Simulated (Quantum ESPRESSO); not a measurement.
# GaAs (F-43m): functionals and potentials for phonons, part 2 of 6

How much do the vibrations of GaAs (F-43m) move from one level of theory to another?

Quantum ESPRESSO 7.5; DFT LDA, scalar-relativistic, plane waves, PseudoDojo norm-conserving pseudopotentials.

So far. Step 2 (A probe with smearing): A gap of 0.28 eV on this mesh is too small to trust, so smearing is kept; the start stands at -2.1 GPa. Step 4 (Ground state): The cell stands at -0.15 GPa, close enough for phonons.

### 6. Zone-centre response

At q = 0 one unit cell holds all displacements; symmetry groups them into irreducible representations that are solved one by one. The response to a field gives ε∞ and the Born charges, which polar modes need.

Contents of ph.in:

```
phonons
&inputph
   prefix = 'x'
   outdir = './tmp'
   fildyn = 'g.dyn'
   tr2_ph = 1.0d-18
   epsil = .true.
/
0.000000000000 0.000000000000 0.000000000000
```

On the command line:

```bash
$ OMP_NUM_THREADS=1 mpirun -n 4 ph.x -nk 4 -in ph.in > ph.out
```

The program printed:

```text
[banners, grids, parts of the stress and lines that vanish by symmetry left out]
[banner, memory and clock lines left out]
Program PHONON v.7.5

     ./tmp/x.save/

     IMPORTANT: XC functional enforced from input :
     Exchange-correlation= PW
                           (   1   4   0   0   0   0   0)
     Any further DFT definition will be discarded
     Please, verify this is what you really want

     G-vector sticks info

     Reading collected, re-writing distributed wavefunctions in ./tmp/

     Number and degeneracy of irreps per q-point
       N         xq(1)         xq(2)         xq(3)   N irreps
       1   0.000000000   0.000000000   0.000000000       2
        3   3

     Calculation of q =    0.0000000   0.0000000   0.0000000

     phonons

     bravais-lattice index     =            2
     lattice parameter (alat)  =      10.5836  a.u.
     unit-cell volume          =     296.3705 (a.u.)^3
     number of atoms/cell      =            2
     number of atomic types    =            2
     kinetic-energy cut-off    =      80.0000  Ry
     charge density cut-off    =     320.0000  Ry
     convergence threshold     =      1.0E-18
     beta                      =       0.7000
     number of iterations used =            4
     Exchange-correlation= PW
                           (   1   4   0   0   0   0   0)

     celldm(1)=   10.58356  celldm(2)=    0.00000  celldm(3)=    0.00000
     celldm(4)=    0.00000  celldm(5)=    0.00000  celldm(6)=    0.00000

     crystal axes: (cart. coord. in units of alat)
               a(1) = ( -0.5000  0.0000  0.5000 )
               a(2) = (  0.0000  0.5000  0.5000 )
               a(3) = ( -0.5000  0.5000  0.0000 )

     reciprocal axes: (cart. coord. in units 2 pi/alat)
               b(1) = ( -1.0000 -1.0000  1.0000 )
               b(2) = (  1.0000  1.0000  1.0000 )
               b(3) = ( -1.0000  1.0000 -1.0000 )

     Atoms inside the unit cell:

     Cartesian axes

     site n.  atom      mass           positions (alat units)
        1  Ga     69.7230   tau(    1) = (    0.00000    0.00000    0.00000  )
        2  As     74.9216   tau(    2) = (   -0.25000    0.25000    0.25000  )

     Computing dynamical matrix for
                    q = (   0.0000000   0.0000000   0.0000000 )

     25 Sym.Ops. (with q -> -q+G )

     G cutoff =  907.9325  (  28643 G-vectors)     FFT grid: ( 45, 45, 45)
     number of k points=    29
                       cart. coord. in units 2pi/alat
        k(    1) = (   0.0000000   0.0000000   0.0000000), wk =   0.0039062
        k(    2) = (  -0.1250000   0.1250000  -0.1250000), wk =   0.0312500
        k(    3) = (  -0.2500000   0.2500000  -0.2500000), wk =   0.0312500
        [... further k-points left out ...]

     PseudoPot. # 1 for Ga read from file:
     ./pseudo/Ga.upf
     Pseudo is Norm-conserving + core correction, Zval = 13.0
     Using radial grid of 1858 points,  6 beta functions with:
                l(1) =   0
                l(2) =   0
                l(3) =   1
                l(4) =   1
                l(5) =   2
                l(6) =   2

     PseudoPot. # 2 for As read from file:
     ./pseudo/As.upf
     Pseudo is Norm-conserving + core correction, Zval = 15.0
     Using radial grid of 1326 points,  6 beta functions with:
                l(1) =   0
                l(2) =   0
                l(3) =   1
                l(4) =   1
                l(5) =   2
                l(6) =   2

     Mode symmetry, T_d (-43m)  point group:

     Electric field:
     Dielectric constant
     Born effective charges as d Force / d E

     Atomic displacements:
     There are    2 irreducible representations

     Representation     1      3 modes -  To be done

     Representation     2      3 modes -  To be done

     Alpha used in Ewald sum =   2.8000

     Electric Fields Calculation

      iter #   1   av.it.:   8.0
      thresh= 1.000E-02 alpha_mix =  0.700 |ddv_scf|^2 =  4.203E-08

      iter #   2   av.it.:  16.0
      thresh= 2.050E-05 alpha_mix =  0.700 |ddv_scf|^2 =  6.767E-10

      iter #   3   av.it.:  16.9
      thresh= 2.601E-06 alpha_mix =  0.700 |ddv_scf|^2 =  1.235E-10

      iter #   4   av.it.:  16.7
      thresh= 1.111E-06 alpha_mix =  0.700 |ddv_scf|^2 =  5.891E-12

      iter #   5   av.it.:  16.2
      thresh= 2.427E-07 alpha_mix =  0.700 |ddv_scf|^2 =  5.833E-14

      iter #   6   av.it.:  16.8
      thresh= 2.415E-08 alpha_mix =  0.700 |ddv_scf|^2 =  6.854E-15

      iter #   7   av.it.:  16.6
      thresh= 8.279E-09 alpha_mix =  0.700 |ddv_scf|^2 =  4.960E-17

      iter #   8   av.it.:  16.5
      thresh= 7.043E-10 alpha_mix =  0.700 |ddv_scf|^2 =  1.038E-18

      iter #   9   av.it.:  16.3
      thresh= 1.019E-10 alpha_mix =  0.700 |ddv_scf|^2 =  1.802E-20

     End of electric fields calculation

          Dielectric constant in cartesian axis

          (      33.457598670      -0.000000000      -0.000000000 )
          (      -0.000000000      33.457598670       0.000000000 )
          (      -0.000000000       0.000000000      33.457598670 )

          Effective charges (d Force / dE) in cartesian axis without acoustic sum rule applied (asr)

           atom    1  Ga    Mean Z*:        2.08126
      Ex  (        2.08126        0.00000       -0.00000 )
      Ey  (       -0.00000        2.08126       -0.00000 )
      Ez  (        0.00000        0.00000        2.08126 )
           atom    2  As    Mean Z*:       -2.38090
      Ex  (       -2.38090       -0.00000       -0.00000 )
      Ey  (        0.00000       -2.38090        0.00000 )
      Ez  (       -0.00000        0.00000       -2.38090 )

          Effective charges Sum: Mean:       -0.29964
             -0.29964       -0.00000       -0.00000
             -0.00000       -0.29964        0.00000
             -0.00000        0.00000       -0.29964

          Effective charges (d Force / dE) in cartesian axis with asr applied:
           atom    1  Ga    Mean Z*:        2.23108
      E*x (        2.23108        0.00000        0.00000 )
      E*y (       -0.00000        2.23108       -0.00000 )
      E*z (        0.00000        0.00000        2.23108 )
           atom    2  As    Mean Z*:       -2.23108
      E*x (       -2.23108       -0.00000       -0.00000 )
      E*y (        0.00000       -2.23108        0.00000 )
      E*z (       -0.00000       -0.00000       -2.23108 )

     Representation #   1 modes #   1   2   3

     Self-consistent Calculation

      iter #   1   av.it.:  10.2
      thresh= 1.000E-02 alpha_mix =  0.700 |ddv_scf|^2 =  4.367E-06

      iter #   2   av.it.:  16.2
      thresh= 2.090E-04 alpha_mix =  0.700 |ddv_scf|^2 =  1.110E-06

      iter #   3   av.it.:  15.8
      thresh= 1.054E-04 alpha_mix =  0.700 |ddv_scf|^2 =  7.161E-10

      iter #   4   av.it.:  15.9
      thresh= 2.676E-06 alpha_mix =  0.700 |ddv_scf|^2 =  7.265E-11

      iter #   5   av.it.:  15.8
      thresh= 8.524E-07 alpha_mix =  0.700 |ddv_scf|^2 =  6.974E-13

[...]
End of self-consistent calculation

     Convergence has been achieved

     Representation #   2 modes #   4   5   6

     Self-consistent Calculation

[...]
iter #   3   av.it.:  15.9
      thresh= 9.069E-05 alpha_mix =  0.700 |ddv_scf|^2 =  5.943E-10

      iter #   4   av.it.:  16.8
      thresh= 2.438E-06 alpha_mix =  0.700 |ddv_scf|^2 =  3.587E-11

      iter #   5   av.it.:  16.1
      thresh= 5.989E-07 alpha_mix =  0.700 |ddv_scf|^2 =  2.557E-12

      iter #   6   av.it.:  16.4
      thresh= 1.599E-07 alpha_mix =  0.700 |ddv_scf|^2 =  5.295E-15

      iter #   7   av.it.:  15.9
      thresh= 7.276E-09 alpha_mix =  0.700 |ddv_scf|^2 =  2.517E-16

      iter #   8   av.it.:  16.3
      thresh= 1.586E-09 alpha_mix =  0.700 |ddv_scf|^2 =  4.206E-18

      iter #   9   av.it.:  16.4
      thresh= 2.051E-10 alpha_mix =  0.700 |ddv_scf|^2 =  3.008E-20

     End of self-consistent calculation

     Convergence has been achieved

     Number of q in the star =    1
     List of q in the star:
          1   0.000000000   0.000000000   0.000000000

          Dielectric constant in cartesian axis

          (      33.457598670      -0.000000000      -0.000000000 )
          (      -0.000000000      33.457598670       0.000000000 )
          (      -0.000000000       0.000000000      33.457598670 )

          Effective charges (d Force / dE) in cartesian axis without acoustic sum rule applied (asr)

           atom    1  Ga    Mean Z*:        2.08126
      Ex  (        2.08126        0.00000       -0.00000 )
      Ey  (       -0.00000        2.08126       -0.00000 )
      Ez  (        0.00000        0.00000        2.08126 )
           atom    2  As    Mean Z*:       -2.38090
      Ex  (       -2.38090       -0.00000       -0.00000 )
      Ey  (        0.00000       -2.38090        0.00000 )
      Ez  (       -0.00000        0.00000       -2.38090 )

          Effective charges Sum: Mean:       -0.29964
             -0.29964       -0.00000       -0.00000
             -0.00000       -0.29964        0.00000
             -0.00000        0.00000       -0.29964

          Effective charges (d Force / dE) in cartesian axis with asr applied:
           atom    1  Ga    Mean Z*:        2.23108
      E*x (        2.23108        0.00000        0.00000 )
      E*y (       -0.00000        2.23108       -0.00000 )
      E*z (        0.00000        0.00000        2.23108 )
           atom    2  As    Mean Z*:       -2.23108
      E*x (       -2.23108       -0.00000       -0.00000 )
      E*y (        0.00000       -2.23108        0.00000 )
      E*z (       -0.00000       -0.00000       -2.23108 )

     Diagonalizing the dynamical matrix

     q = (    0.000000000   0.000000000   0.000000000 )

 **************************************************************************
     freq (    1) =      -0.055301 [THz] =      -1.844653 [cm-1]
     freq (    2) =      -0.055301 [THz] =      -1.844653 [cm-1]
     freq (    3) =      -0.055301 [THz] =      -1.844653 [cm-1]
     freq (    4) =       8.076318 [THz] =     269.396962 [cm-1]
     freq (    5) =       8.076318 [THz] =     269.396962 [cm-1]
     freq (    6) =       8.076318 [THz] =     269.396962 [cm-1]
 **************************************************************************

     Mode symmetry, T_d (-43m)  point group:

     freq (   1-   3) =         -1.8  [cm-1]   --> T_2  G_15 P_4   I+R
     freq (   4-   6) =        269.4  [cm-1]   --> T_2  G_15 P_4   I+R
```

Wall time 5.7 min (4 MPI ranks of Arm Neoverse V1, shared host); 23 min of CPU time.

Read from the output:

```
miss of the charge sum rule                                       : 0.2996 e
largest acoustic frequency at the zone centre before the sum rule : -1.84 cm⁻¹
highest optical zone-centre mode (no LO-TO term)                  : 269.4 cm⁻¹
lowest optical zone-centre mode                                   : 269.4 cm⁻¹
mean high-frequency dielectric constant                           : 33.46
largest Born charge in size (third of the trace)                  : 2.381 e
```

Born charge (rows field, columns displacement), before the sum rule (e), principal values of the symmetric part by kind of site:

| atom | atoms with these values | low | middle | high | mean |
| --- | --- | --- | --- | --- | --- |
| Ga1 | 1 | 2.08 | 2.08 | 2.08 | 2.08 |
| As2 | 1 | -2.38 | -2.38 | -2.38 | -2.38 |

In full for Ga1:

```
2.08 0.00 0.00
0.00 2.08 0.00
0.00 0.00 2.08
```

High-frequency dielectric tensor:

```
33.46  0.00  0.00
 0.00 33.46  0.00
 0.00  0.00 33.46
```

The acoustic modes at Γ come out as far as 1.8 cm⁻¹ from zero, where they should vanish, a small numerical error; the Born charges miss their sum rule by 0.30 e, too much: mesh or cutoff is short for the field response.

### 7. Modes with the sum rule

A rigid shift of the crystal must cost nothing, but grids and finite bases break this; the acoustic sum rule is imposed before the matrix is diagonalised again. With Born charges the intensities follow, and the static dielectric tensor.

Contents of dynmat.in:

```
&input
   fildyn = 'g.dyn'
   asr = 'simple'
   fileig = 'dynmat.eig'
   lperm = .true.
/
```

On the command line:

```bash
$ dynmat.x -in dynmat.in > dynmat.out
```

The program printed:

```text
[banner, memory and clock lines left out]
Program DYNMAT v.7.5

     Reading Dynamical Matrix from file g.dyn
     ...Force constants read
     ...epsilon and Z* read
     A direction for q was not specified:TO-LO splitting will be absent

     Polarizability (A^3 units)
     multiply by 0.084608 for Clausius-Mossotti correction
       113.434435   -0.000000   -0.000000
        -0.000000  113.434435    0.000000
        -0.000000    0.000000  113.434435

     IR activities are in (D/A)^2/amu units

# mode   [cm-1]    [THz]      IR
    1     -0.00   -0.0000    0.0000
    2     -0.00   -0.0000    0.0000
    3     -0.00   -0.0000    0.0000
    4    269.40    8.0765    3.1799
    5    269.40    8.0765    3.1799
    6    269.40    8.0765    3.1799

Electronic dielectric permittivity tensor (relative, adimensional)
        33.457599   -0.000000   -0.000000
        -0.000000   33.457599    0.000000
        -0.000000    0.000000   33.457599

 ... with zone-center polar mode contributions
        35.585398    0.000000    0.000000
         0.000000   35.585398    0.000000
         0.000000    0.000000   35.585398
```

Elapsed: 0.45 s, on 1 thread.

This step gave:

```
mean static dielectric constant : 35.59
```

Unit eigenvectors of the mass-weighted matrix after the sum rule; no LO-TO term. The modes at Γ (shares of kinetic energy by element, %):

| mode | frequency (cm⁻¹) | symmetry | Ga % | As % |
| --- | --- | --- | --- | --- |
| 1 | 0.0 | acoustic | 48 | 52 |
| 2 | 0.0 | acoustic | 48 | 52 |
| 3 | 0.0 | acoustic | 48 | 52 |
| 4 | 269.4 | T2 | 52 | 48 |
| 5 | 269.4 | T2 | 52 | 48 |
| 6 | 269.4 | T2 | 52 | 48 |

Displacements in mode 6 (269.4 cm⁻¹), the largest set to 1:
```
Ga1  1.00  0.00  0.00
As2 -0.93  0.00  0.00
```

Degenerate modes summed, no LO-TO term. Lines of the infrared spectrum (strongest = 100):

| position (cm⁻¹) | lines merged | label | IR intensity, relative |
| --- | --- | --- | --- |
| 269 | 3 | T2 | 100 |

Static dielectric tensor (ions relaxed, fixed cell):

```
35.59  0.00  0.00
 0.00 35.59  0.00
 0.00  0.00 35.59
```

The rule moves no optical mode by more than 0.1 cm⁻¹.

### 8. The LO-TO splitting (1 0 0)

A longitudinal polar mode sets up a macroscopic field that stiffens it; the term hangs on the direction from which q goes to zero.

Contents of dynmat.in:

```
&input
   fildyn = 'g.dyn'
   asr = 'simple'
   fileig = 'dynmat.eig'
   q(1) = 1.0
   q(2) = 0.0
   q(3) = 0.0
/
```

On the command line:

```bash
$ dynmat.x -in dynmat.in > dynmat.out
```

The program printed:

```text
[banner, memory and clock lines left out]
Program DYNMAT v.7.5

     Reading Dynamical Matrix from file g.dyn
     ...Force constants read
     ...epsilon and Z* read

     Polarizability (A^3 units)
     multiply by 0.084608 for Clausius-Mossotti correction
       113.434435   -0.000000   -0.000000
        -0.000000  113.434435    0.000000
        -0.000000    0.000000  113.434435

     IR activities are in (D/A)^2/amu units

# mode   [cm-1]    [THz]      IR
    1     -0.00   -0.0000    0.0000
    2     -0.00   -0.0000    0.0000
    3      0.00    0.0000    0.0000
    4    269.40    8.0765    3.1799
    5    269.40    8.0765    3.1799
    6    277.84    8.3293    3.1799
```

Elapsed: 0.45 s, on 1 thread.

Numbers from this step:

```yaml
highest_mode_moved_by_the_lo_to_term: 277.8 cm⁻¹
```

Zone-centre frequencies as printed; negative means imaginary. Modes:

| mode | frequency (cm⁻¹) |
| --- | --- |
| 1 | 0 |
| 2 | 0 |
| 3 | 0 |
| 4 | 269.4 |
| 5 | 269.4 |
| 6 | 277.8 |

The field moves one mode, from 269 to 278 cm⁻¹; the others stay.

### 9. Relaxing the cell and atoms, PBE, PseudoDojo NC

Each level has its own equilibrium cell, and frequencies belong to that cell.

The potential files change with the level, under the same file names as before.

This step: DFT PBE, scalar-relativistic, plane waves, PseudoDojo norm-conserving pseudopotentials (Quantum ESPRESSO 7.5).

Contents of relax.in:

```
&control
   calculation = 'vc-relax'
   prefix = 'x'
   outdir = './tmp'
   pseudo_dir = './pseudo'
   tprnfor = .true.
   tstress = .true.
   forc_conv_thr = 2.0d-05
   etot_conv_thr = 1.0d-07
   nstep = 40
/
&system
   ibrav = 2
   celldm(1) = 10.58355718
   nat = 2
   ntyp = 2
   ecutwfc = 101
   occupations = 'fixed'
   nbnd = 16
/
&electrons
   conv_thr = 1.0d-11
   mixing_beta = 0.7
   electron_maxstep = 100
/
&ions
/
&cell
   press_conv_thr = 0.2
/
ATOMIC_SPECIES
 Ga     69.7230  Ga.upf
 As     74.9216  As.upf
ATOMIC_POSITIONS crystal
 Ga     0.000000000   0.000000000   0.000000000
 As     0.250000000   0.250000000   0.250000000
K_POINTS automatic
 6 6 6 0 0 0
```

On the command line:

```bash
$ OMP_NUM_THREADS=1 mpirun -n 4 pw.x -nk 4 -in relax.in > relax.out
```

The program printed:

```text
[banners, grids, parts of the stress and lines that vanish by symmetry left out]
[banner, memory and clock lines left out]
Program PWSCF v.7.5

[...]
kinetic-energy cutoff     =     101.0000  Ry
     charge density cutoff     =     404.0000  Ry
     scf convergence threshold =      1.0E-11
[...]
energy convergence thresh.=      1.0E-07
     force convergence thresh. =      2.0E-05
     press convergence thresh. =      2.0E-01
     Exchange-correlation= PBE
                           (   1   4   3   4   0   0   0)
[...]
24 Sym. Ops. (no inversion) found
[...]
number of k points=    16
[...]
End of self-consistent calculation
[...]
highest occupied, lowest unoccupied level (ev):     9.2170    9.9461
!    total energy              =    -365.12494078 Ry
[...]
convergence has been achieved in   9 iterations
[...]
kinetic-energy cutoff     =     101.0000  Ry
     charge density cutoff     =     404.0000  Ry
     scf convergence threshold =      1.0E-13
[...]
press convergence thresh. =      2.0E-01
     Exchange-correlation= PBE
                           (   1   4   3   4   0   0   0)
[...]
24 Sym. Ops. (no inversion) found
[...]
number of k points=    16
[...]
End of self-consistent calculation
[...]
highest occupied, lowest unoccupied level (ev):     8.1322    8.2852
!    total energy              =    -365.12922222 Ry
[...]
convergence has been achieved in  11 iterations
[...]
atom    1 type  1   force =    -0.00000000   -0.00000000   -0.00000000
     atom    2 type  2   force =     0.00000000    0.00000000    0.00000000
     Total force =     0.000000     Total SCF correction =     0.000000
[...]
total   stress  (Ry/bohr**3)                   (kbar)     P=        0.04
[...]
XML data file, charge density, pseudopotentials, collected wavefunctions
```

It took 40 s on 4 MPI ranks.

The steps of the relaxation:

| step | energy less that of the first step (eV) | largest force (eV/Å) | pressure (GPa) | volume (Å³) |
| --- | --- | --- | --- | --- |
| 1 | 0.0000 | 0.0000 | 5.69 | 43.92 |
| 2 | -0.0360 | 0.0000 | 3.33 | 45.20 |
| 3 | -0.0555 | 0.0000 | 1.08 | 46.65 |
| 4 | -0.0581 | 0.0000 | 0.09 | 47.37 |
| 5 | -0.0582 | 0.0000 | 0.00 | 47.44 |
| 6 | -0.0582 | 0.0000 | 0.00 | 47.44 |
| 7 | -0.0583 | 0.0000 | 0.00 | 47.44 |

| conventional cell, symmetrised | before | after | change |
| --- | --- | --- | --- |
| a (Å) | 5.601 | 5.746 | +2.6 % |
| b (Å) | 5.601 | 5.746 | +2.6 % |
| c (Å) | 5.601 | 5.746 | +2.6 % |
| volume (Å³/atom) | 21.96 | 23.72 | +8.0 % |

The relaxed structure:

```xyz
2
Lattice="-2.8732 0.0000 2.8732 0.0000 2.8732 2.8732 -2.8732 2.8732 0.0000" Properties=species:S:1:pos:R:3 pbc="T T T"
Ga    0.0000    0.0000    0.0000
As   -1.4366    1.4366    1.4366
```

This step gave:

| Item | Value |
| --- | --- |
| volume per atom | 23.72 Å³ |
| pressure | 0.004 GPa |
| gap on the k-mesh | 0.1530 eV |

The volume changes by +8.0 % from the cell with which this run began.

(Part 2 of 6 ends here.)

[Host names and launcher messages were left out of these logs when they were recorded.]

[Logs are printed without paths, hosts, clocks, repeated set-up lines and the standing remarks that a program may print on its own settings, such as how far it seeks lower states.]

[Hosts, paths, dates, database ids (printed as entryN), source tags and the programs' standing remarks are cut or masked in the printed files.]
